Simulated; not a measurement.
# AlNi (Pm-3m): mode 4 T1u against volume, fitted and tested on a withheld row

The database entry behind the starting cell differs from later determinations by our own check (about 0.2 % short), so it need not match the best structure at ambient conditions.

System: AlNi (Pm-3m), 1 Al and 1 Ni in the cell. From the study “AlNi (Pm-3m): zone-centre modes under pressure”.

Method: DFT LDA, scalar-relativistic, plane waves, PAW; PAW set soft_1. Settings shared by all rows: cutoff 420 eV. These are harmonic frequencies at zero temperature: anharmonic shifts, linewidths and thermal expansion are left out. The runs are without spin polarisation, although the cell has an odd electron count. The PAW files were made for PBE; the program adapts parts of them to the functional of the run, but their partial waves stay those of PBE, an approximation that was not tested in this session. Only the zone centre was solved, so an instability at another wavevector cannot show here.

Each mode is tracked from rest by its pattern, and modes that stay within 0.3 cm⁻¹ of each other stand once; shape and atoms are relaxed in each cell where symmetry leaves them free; all runs use 16×16×16 k points and Methfessel-Paxton smearing of 0.2 eV.

The table, with one value held back:

```tsv
volume (Å³/atom)	mode 4 T1u (cm⁻¹)
10.22	373.8
10.447	359.7
10.674	346.0
10.901	332.7
11.129	319.8
11.242	313.5
11.356	307.3
11.583	295.1
11.81	283.2
12.037	?
```

Fit the rows given and predict the mode 4 T1u at volume = 12.037 Å³/atom.

**Law.** A mode obeys ln ω = const − γ ln V where its Grüneisen parameter γ is constant; over this range γ drifts, so a cubic in u = ln(V/11.242) is fitted. In symbols, ln ω = c0 + c1 u + c2 u² + c3 u³, with mode 4 T1u in cm⁻¹.

**Fit.** Least squares on 9 rows gives c0 = 5.7478, c1 = -1.9777, c2 = -1.5945 and c3 = -2.184.

```tsv
volume (Å³/atom)	ln ω	computed	fit	computed − fit
10.22	5.9237	373.8	373.79	0.01
10.447	5.8853	359.7	359.65	0.05
10.674	5.8464	346.0	345.97	0.03
10.901	5.8072	332.7	332.71	-0.01
11.129	5.7677	319.8	319.78	0.02
11.242	5.7478	313.5	313.50	0.00
11.356	5.7278	307.3	307.26	0.04
11.583	5.6873	295.1	295.07	0.03
11.81	5.6462	283.2	283.21	-0.01
```

At u = 0 the slope gives γ = −c1 = 1.98, and γ changes by −2 c2 = 3.19 per unit of ln V.

**Prediction.** At volume = 12.037 Å³/atom, the fit gives ln ω = 5.6045, so the law predicts 271.65 cm⁻¹. The computed value is 271.6 cm⁻¹, within one unit of its last digit of the prediction. The row lies beyond the fitted rows, so this is an extrapolation.

Measured cost of this study's runs, whether or not they are used above (LDA, AlNi, 2 atoms, cutoff 420 eV), all on 4 threads of Arm Neoverse V1, shared host:

| run | k-mesh | runs | wall time |
| --- | --- | --- | --- |
| cell relaxation | 8×8×8 | 1 | 1.4 s |
| cell relaxation | 14×14×14 | 1 | 3 s |
| cell relaxation | 16×16×16 | 1 | 3.4 s |
| DFPT phonons | 16×16×16 | 10 | 8.6 to 9.6 s each |
| SCF | 16×16×16 | 9 | 0.97 to 1.1 s each |

[Logs are printed without paths, hosts, clocks, repeated set-up lines and the standing remarks that a program may print on its own settings, such as how far it seeks lower states.]

[Hosts, paths, dates, database ids (printed as entryN), source tags and the programs' standing remarks are cut or masked in the printed files.]
